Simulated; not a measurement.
## Cs2SnBr6 (Fm-3m): the LDA gap against the k mesh of the density

How far can the k mesh of the density be lowered for the gap of Cs2SnBr6 (Fm-3m)?

Method: DFT, LDA, plane waves, PAW.

## Step 1: Set-up

Symmetry: Fm-3m, No. 225, cubic system. The conventional cell has a = 10.827 Å, b = 10.827 Å, c = 10.827 Å, α = 90.00°, β = 90.00°, γ = 90.00°. Nearest to Cs lie 12 Br at 3.83 Å. Nearest to Sn lie 6 Br at 2.61 Å. Br has 1 Sn at 2.61 Å and 4 Cs at 3.83 Å nearest. Farther neighbours and most contacts between anions are not listed.

Geometry: measured lattice cell, ions relaxed with LDA; the structure entry is the Materials Project's. The runs that relaxed it are not among those shown. Spin-orbit coupling is left out unless a step names it. The default PAW set here is soft_2. Its files were made with PBE.

## Step 2: k mesh of the density: 2×2×2

Contents of input.yaml:

```yaml
crystal:
  lattice:
    - [0.0, 5.41325, 5.41325]
    - [5.41325, 0.0, 5.41325]
    - [5.41325, 5.41325, 0.0]
  atoms:
    - { symbol: Cs, position: [0.75, 0.75, 0.75] }
    - { symbol: Cs, position: [0.25, 0.25, 0.25] }
    - { symbol: Sn, position: [0.0, 0.0, 0.0] }
    - { symbol: Br, position: [0.2414846498, 0.2414846498, 0.7585153502] }
    - { symbol: Br, position: [0.7585153502, 0.7585153502, 0.2414846498] }
    - { symbol: Br, position: [0.7585153502, 0.2414846498, 0.2414846498] }
    - { symbol: Br, position: [0.2414846498, 0.7585153502, 0.2414846498] }
    - { symbol: Br, position: [0.2414846498, 0.7585153502, 0.7585153502] }
    - { symbol: Br, position: [0.7585153502, 0.2414846498, 0.7585153502] }
kpoints:
  mp_grid: { grid: [2, 2, 2] }
  band_path:
    path:
      - [0.0, 0.0, 0.0]
      - [0.5, 0.0, 0.5]
      - [0.625, 0.25, 0.625]
      - [0.375, 0.375, 0.75]
      - [0.5, 0.5, 0.5]
      - [0.5, 0.25, 0.75]
    npoints: 1
hamiltonian:
  xc: lda
scf:
  occupations: { method: fixed }
  n_extra_bands: 7
output:
  eigenvalues: true
```

Run with:

```bash
dft run input.yaml --threads 24 --pin off --max-ram 82944MiB --backend cuda --events-out ev --progress --plain --runs-dir out --devices 1 --max-vram 78GiB
```

Numbers of over 12 decimals in the logs are rounded to 6 here.

Output:

```text
scf.n_extra_bands = 7 over 37 filled bands (N_el = 74.0): the run solves 44 bands
GPUs: using 1 of 1 available (devices: 1).
Engine: dft, aarch64-unknown-linux-gnu
Pseudopotentials: kind: paw
Pseudopotential: Cs, paw, valence charge 9, recommended cutoff 420 eV (normal), Cs.paw
Pseudopotential: Sn, paw, valence charge 14, recommended cutoff 420 eV (normal), Sn.paw
Pseudopotential: Br, paw, valence charge 7, recommended cutoff 420 eV (normal), Br.paw
Functional definition: SPW92
  exchange = slater_x
  correlation = pw_c
device memory: the entry about to start is reckoned to put 5.5 GiB on a device that reports 170.1 GiB free (of which the cap on the GPU budget leaves the run 78.0 GiB)
GPU FFT provider: cuFFT
GPU libraries: cuBLAS 13.8.1, cuFFT 12.4.0, cuSOLVER 12.3.2
GPU matrix products: emulated (plane waves: as basis.precision tells), large ones in fixed point in workspaces of 1.00 GiB
Crystal: 9 atoms, lattice volume = 317.252 Å³
Basis set: ecut = 420 eV, 6183 PW (Γ)
Bands: 44, of which v1, the nominal top of the filled ones, is band 37 counted from 1 (36 counted from 0)
Symmetry: 48 space group operations
Space group: Fm-3m (ITA 225), of the structure as read, at distance tolerance 6.8e-5 Å
k-points: 3 of 8
Non-local potential: Cs, projectors of the file, l = 0: 3, l = 1: 2, l = 2: 2, l = 3: 2
Non-local potential: Sn, projectors of the file, l = 0: 2, l = 1: 2, l = 2: 2, l = 3: 2
Non-local potential: Br, projectors of the file, l = 0: 2, l = 1: 2, l = 2: 2
PAW form: soft (Blöchl's): semilocal exchange-correlation on the pseudo side does not see the compensation charge
PAW frozen core: Cs, regenerated for the run's functional, and the local potential with it (the file was generated under x = pbe(κ = 0.804, μ = 0.219515), c = pbe(β = 0.066725))
PAW frozen core: Sn, regenerated for the run's functional, and the local potential with it (the file was generated under x = pbe(κ = 0.804, μ = 0.219515), c = pbe(β = 0.066725))
PAW frozen core: Br, regenerated for the run's functional, and the local potential with it (the file was generated under x = pbe(κ = 0.804, μ = 0.219515), c = pbe(β = 0.066725))
PAW one-centre angular grid: Cs, 194 points (default); XC on 64 Gauss nodes
PAW one-centre angular grid: Sn, 590 points (default); XC on 64 Gauss nodes
PAW one-centre angular grid: Br, 110 points (default); XC on 64 Gauss nodes
Initial density: superposition of atomic densities (neutral atoms: chi_scale 0, normalization atom), corrected by the library's trained network
Initial wavefunctions: pseudopotential atomic-orbital guess
GPU buffer pool allocated for 157464 grid points (all kernels)
GPU transforms: local potential and band sums: pruned to the plane-wave sphere, on 50×54×54
Functional: x = slater, c = lda
SCF iter   1: F=—  HF=-33063.498441 eV  |F-HF|=—  |Δ(HF+E_count)|=         —  Δρ=4.39e-3  dr2=3.59e-2  ethr=1.77e-3  ⟨swp⟩=5.0  Hψ=517  notcnv=0  defer=14
preconditioner: auto → Resta (q_TF=auto, 2.141 Å⁻¹)  ε∞=3.4  [insulator: Δε(μ)=1.169 eV  Ē_g=10.410 eV  n_scr=58 (ndim 8)  ℏωp=16.1 eV  f_vac=0.023  ε∞_Penn≈3.4]
SCF iter   2: F=—  HF=-33063.496111 eV  |F-HF|=—  |Δ(HF+E_count)|=   2.33e-3  Δρ=2.25e-3  dr2=1.10e-2  ethr=4.86e-5  ⟨swp⟩=3.0  Hψ=256  notcnv=0  defer=14
SCF iter   3: F=—  HF=-33063.494062 eV  |F-HF|=—  |Δ(HF+E_count)|=   2.05e-3  Δρ=3.32e-4  dr2=8.02e-4  ethr=1.48e-5  ⟨swp⟩=3.0  Hψ=205  notcnv=0  defer=14
SCF iter   4: F=—  HF=-33063.493897 eV  |F-HF|=—  |Δ(HF+E_count)|=   1.65e-4  Δρ=1.28e-4  dr2=6.74e-5  ethr=1.08e-6  ⟨swp⟩=2.0  Hψ=198  notcnv=0  defer=14
SCF iter   5: F=—  HF=-33063.493922 eV  |F-HF|=—  |Δ(HF+E_count)|=   2.49e-5  Δρ=2.81e-5  dr2=5.24e-6  ethr=9.11e-8  ⟨swp⟩=2.7  Hψ=238  notcnv=0  defer=14
SCF iter   6: F=—  HF=-33063.493923 eV  |F-HF|=—  |Δ(HF+E_count)|=   1.02e-6  Δρ=8.01e-6  dr2=3.37e-7  ethr=7.08e-9  ⟨swp⟩=2.0  Hψ=230  notcnv=0  defer=14
SCF iter   7: F=-33063.493923 eV  HF=-33063.493923 eV  |F-HF|=1.32e-8  |Δ(HF+E_count)|=   8.62e-8  Δρ=2.54e-6  dr2=3.15e-8  ethr=1.35e-10  ⟨swp⟩=16.0  Hψ=745  notcnv=0
SCF 1 converged in 7 iterations: F = -33063.493923 eV  dr2 = 3.15e-8
[...]
device memory: the entry about to start is reckoned to put 7.5 GiB on a device that reports 170.1 GiB free (of which the cap on the GPU budget leaves the run 78.0 GiB)
NSCF: frozen V_eff on 6 k-points
SCF converged after 7 iterations
Free energy (F): -33063.493923 eV
Harris-Foulkes:  -33063.493923 eV  (|F-HF|=1.32e-8)
Internal energy: -33063.493923 eV  (E = F + TS)
E sigma→0 (E₀):  -33063.493923 eV
Fermi energy:    2.652279 eV
--- Per-component energies (eV) ---
  E_band       = -383.817000
  E_kinetic    = 1277.526970
  E_local      = -3611.617835  (includes V_loc(G=0)·N_el)
  E_nonlocal   = 470.177676
  E_hartree    = 1472.225374
  E_xc         = -2290.359953
  E_vxc        = -979.566641  (∫ρ·V_xc dr)
  E_paw        = -26771.756039  (= ΣΔE_a)
  E_vpaw       = -484.789601  (= ΣTr[D̂ρ^β])
  E_aug_tail   = -0.000005  (compensation charges beyond the density's cutoff)
  E_ewald      = -3611.895190
  E_core_change = 2.205079  (= ΣΔE_core)
  E_smearing   = -0.000000  (= −TS)
  E_closure    = -0.000000  (closes the sum)
  Σ components = -33063.493923   (vs F -33063.493923, Δ=0.00e0)
--- Band table (eV) ---
  k-point 0: bands = [... 33 lower, 2.2431, 2.6523, 2.6523, 2.6523, 3.8490, 7.4149, 7.6811, 7.6811, ... 3 higher]
  k-point 1: bands = [... 33 lower, 2.1984, 2.3585, 2.3982, 2.3982, 4.8070, 7.3404, 8.7285, 8.9406, ... 3 higher]
  k-point 2: bands = [... 33 lower, 1.9810, 1.9863, 1.9863, 2.6283, 5.0860, 8.5197, 8.5197, 8.8362, ... 3 higher]
```

Elapsed: 0.94 s, on 1 × NVIDIA GB200 (shared by 2 runs) with 24 threads of Arm Neoverse V2, shared host; peak memory 1.1 GiB; 2 s of CPU time.

Numbers from this step:

| Quantity | Value |
| --- | --- |
| gap | 1.197 eV |
| valence top at | Γ |
| conduction bottom at | Γ |
| least direct gap | 1.197 eV |

The gap is direct, at Γ.

## Step 3: k mesh of the density: 4×4×4 (the default)

input.yaml, the sections that differ from step 2:

```yaml
kpoints:
  mp_grid: { grid: [4, 4, 4] }
  band_path:
    path:
      - [[0.0, 0.0, 0.0], [0.5, 0.0, 0.5], [0.625, 0.25, 0.625]]
      - [[0.375, 0.375, 0.75], [0.0, 0.0, 0.0], [0.5, 0.5, 0.5], [0.5, 0.25, 0.75], [0.5, 0.0, 0.5]]
    npoints: 10
scf:
  occupations: { method: fermi_dirac, width: 0.02 }
  n_extra_bands: 7
# crystal, hamiltonian, output: as in step 2
```

Output:

```text
[...]
GPUs: using 1 of 1 available (devices: 1).
[...]
GPU FFT provider: cuFFT
GPU libraries: cuBLAS 13.8.1, cuFFT 12.4.0, cuSOLVER 12.3.2
[...]
Crystal: 9 atoms, lattice volume = 317.252 Å³
Basis set: ecut = 420 eV, 6183 PW (Γ)
Bands: 44, of which v1, the nominal top of the filled ones, is band 37 counted from 1 (36 counted from 0)
[... 1 set-up line as in the run before ...]
[...]
--- Band table (eV; the first three rows and the last of 8) ---
  k-point 0: bands = [... 33 lower, 2.2289, 2.6368, 2.6368, 2.6368, 3.8442, 7.4108, 7.6772, 7.6772, ... 3 higher]
  k-point 1: bands = [... 33 lower, 2.2168, 2.4728, 2.4728, 2.5220, 4.3459, 7.5615, 7.9912, 8.2645, ... 3 higher]
  k-point 2: bands = [... 33 lower, 2.1841, 2.3436, 2.3837, 2.3837, 4.7998, 7.3378, 8.7246, 8.9351, ... 3 higher]
  k-point 7: bands = [... 33 lower, 1.9626, 2.0197, 2.3206, 2.3206, 5.0949, 8.3655, 8.7735, 8.7735, ... 3 higher]
[key lines of the parts left out:]
SCF converged after 7 iterations
Free energy (F): -33063.606100 eV
Fermi energy:    3.260302 eV
```

Wall time 1.6 s (1 × NVIDIA GB200 (shared by 2 runs) with 24 threads); peak memory 1.1 GiB; 4.4 s of CPU time.

This step gave:

```
gap                  : 1.207 eV
valence top at       : Γ
conduction bottom at : Γ
least direct gap     : 1.207 eV
```

The gap is 1.207 eV, +0.011 eV from the run before at this level.

## Step 4: k mesh of the density: 6×6×6

input.yaml, the sections that differ from step 3:

```yaml
kpoints:
  mp_grid: { grid: [6, 6, 6] }
  band_path:
    path:
      - [0.0, 0.0, 0.0]
      - [0.5, 0.0, 0.5]
      - [0.625, 0.25, 0.625]
      - [0.375, 0.375, 0.75]
      - [0.5, 0.5, 0.5]
      - [0.5, 0.25, 0.75]
    npoints: 1
scf:
  occupations: { method: fixed }
  n_extra_bands: 7
# crystal, hamiltonian, output: as in step 3
```

Output:

```text
[...]
GPUs: using 1 of 1 available (devices: 1).
[...]
GPU FFT provider: cuFFT
GPU libraries: cuBLAS 13.8.1, cuFFT 12.4.0, cuSOLVER 12.3.2
[...]
Crystal: 9 atoms, lattice volume = 317.252 Å³
Basis set: ecut = 420 eV, 6183 PW (Γ)
Bands: 44, of which v1, the nominal top of the filled ones, is band 37 counted from 1 (36 counted from 0)
[... 1 set-up line as in the run before ...]
[...]
--- Band table (eV; the first three rows and the last of 16) ---
  k-point 0: bands = [... 33 lower, 2.2288, 2.6366, 2.6366, 2.6366, 3.8443, 7.4107, 7.6772, 7.6772, ... 3 higher]
  k-point 1: bands = [... 33 lower, 2.2262, 2.5435, 2.5435, 2.5828, 4.1103, 7.6249, 7.7010, 7.9651, ... 3 higher]
  k-point 2: bands = [... 33 lower, 2.2022, 2.4208, 2.4208, 2.4486, 4.5717, 7.4654, 8.3129, 8.5848, ... 3 higher]
  k-point 15: bands = [... 33 lower, 1.9626, 2.0114, 2.1372, 2.4749, 5.0907, 8.3999, 8.6460, 8.8686, ... 3 higher]
[key lines of the parts left out:]
SCF converged after 7 iterations
Free energy (F): -33063.606456 eV
Fermi energy:    2.636644 eV
```

Wall time 1.8 s (1 × NVIDIA GB200 (shared by 2 runs) with 24 threads); peak memory 1 GiB; 4.3 s of CPU time.

Numbers from this step:

- gap: 1.208 eV
- valence top at: Γ
- conduction bottom at: Γ
- least direct gap: 1.208 eV

The gap is 1.208 eV, as in the run before at this level.

## Step 5: The series

Differences are against the last row; a negative gap means that bands overlap, and a run with a band path holds that path's time. Times are wall times on 1 × NVIDIA GB200 (shared by 2 runs) with 24 threads of Arm Neoverse V2, shared host, good to a factor of about two.

```
k mesh of the density  gap (eV)  direct gap (eV)  gap error (eV)  energy error (meV/atom)  irreducible k    time
                2×2×2     1.197            1.197          −0.011                    +12.5              3  0.94 s
                4×4×4     1.207            1.207         −0.0002                     +0.0              8   1.6 s
                6×6×6     1.208            1.208          +0.000                     +0.0             16   1.8 s
```

## Step 6: Results

| Quantity | Value |
| --- | --- |
| 2×2×2 | 1.197 eV |
| 4×4×4 | 1.207 eV |
| 6×6×6 | 1.208 eV |

What this shows: The gap holds to 0.02 eV from 2×2×2 on, the cheapest setting tried. At 2×2×2 the gap is off by −0.011 eV and the energy by +13 meV/atom. The gap is read over the mesh and added points near the edges, so meshes differ mainly through the density and, for a hybrid, the exchange operator.

[Paths, hosts, dates, memory and timing lines, banners, echoed tables and standing remarks are left out of the program output.]

[Logs are printed without paths, hosts, clocks, repeated set-up lines and the standing remarks that a program may print on its own settings, such as how far it seeks lower states.]

[Runs of the session that timed out or met a known fault of the program may be left out.]

[Cells called generated may have been cut or substituted from an entry of the Crystallography Open Database or the Materials Project.]

[Hosts, paths, dates, database ids (printed as entryN), source tags and the programs' standing remarks are cut or masked in the printed files.]
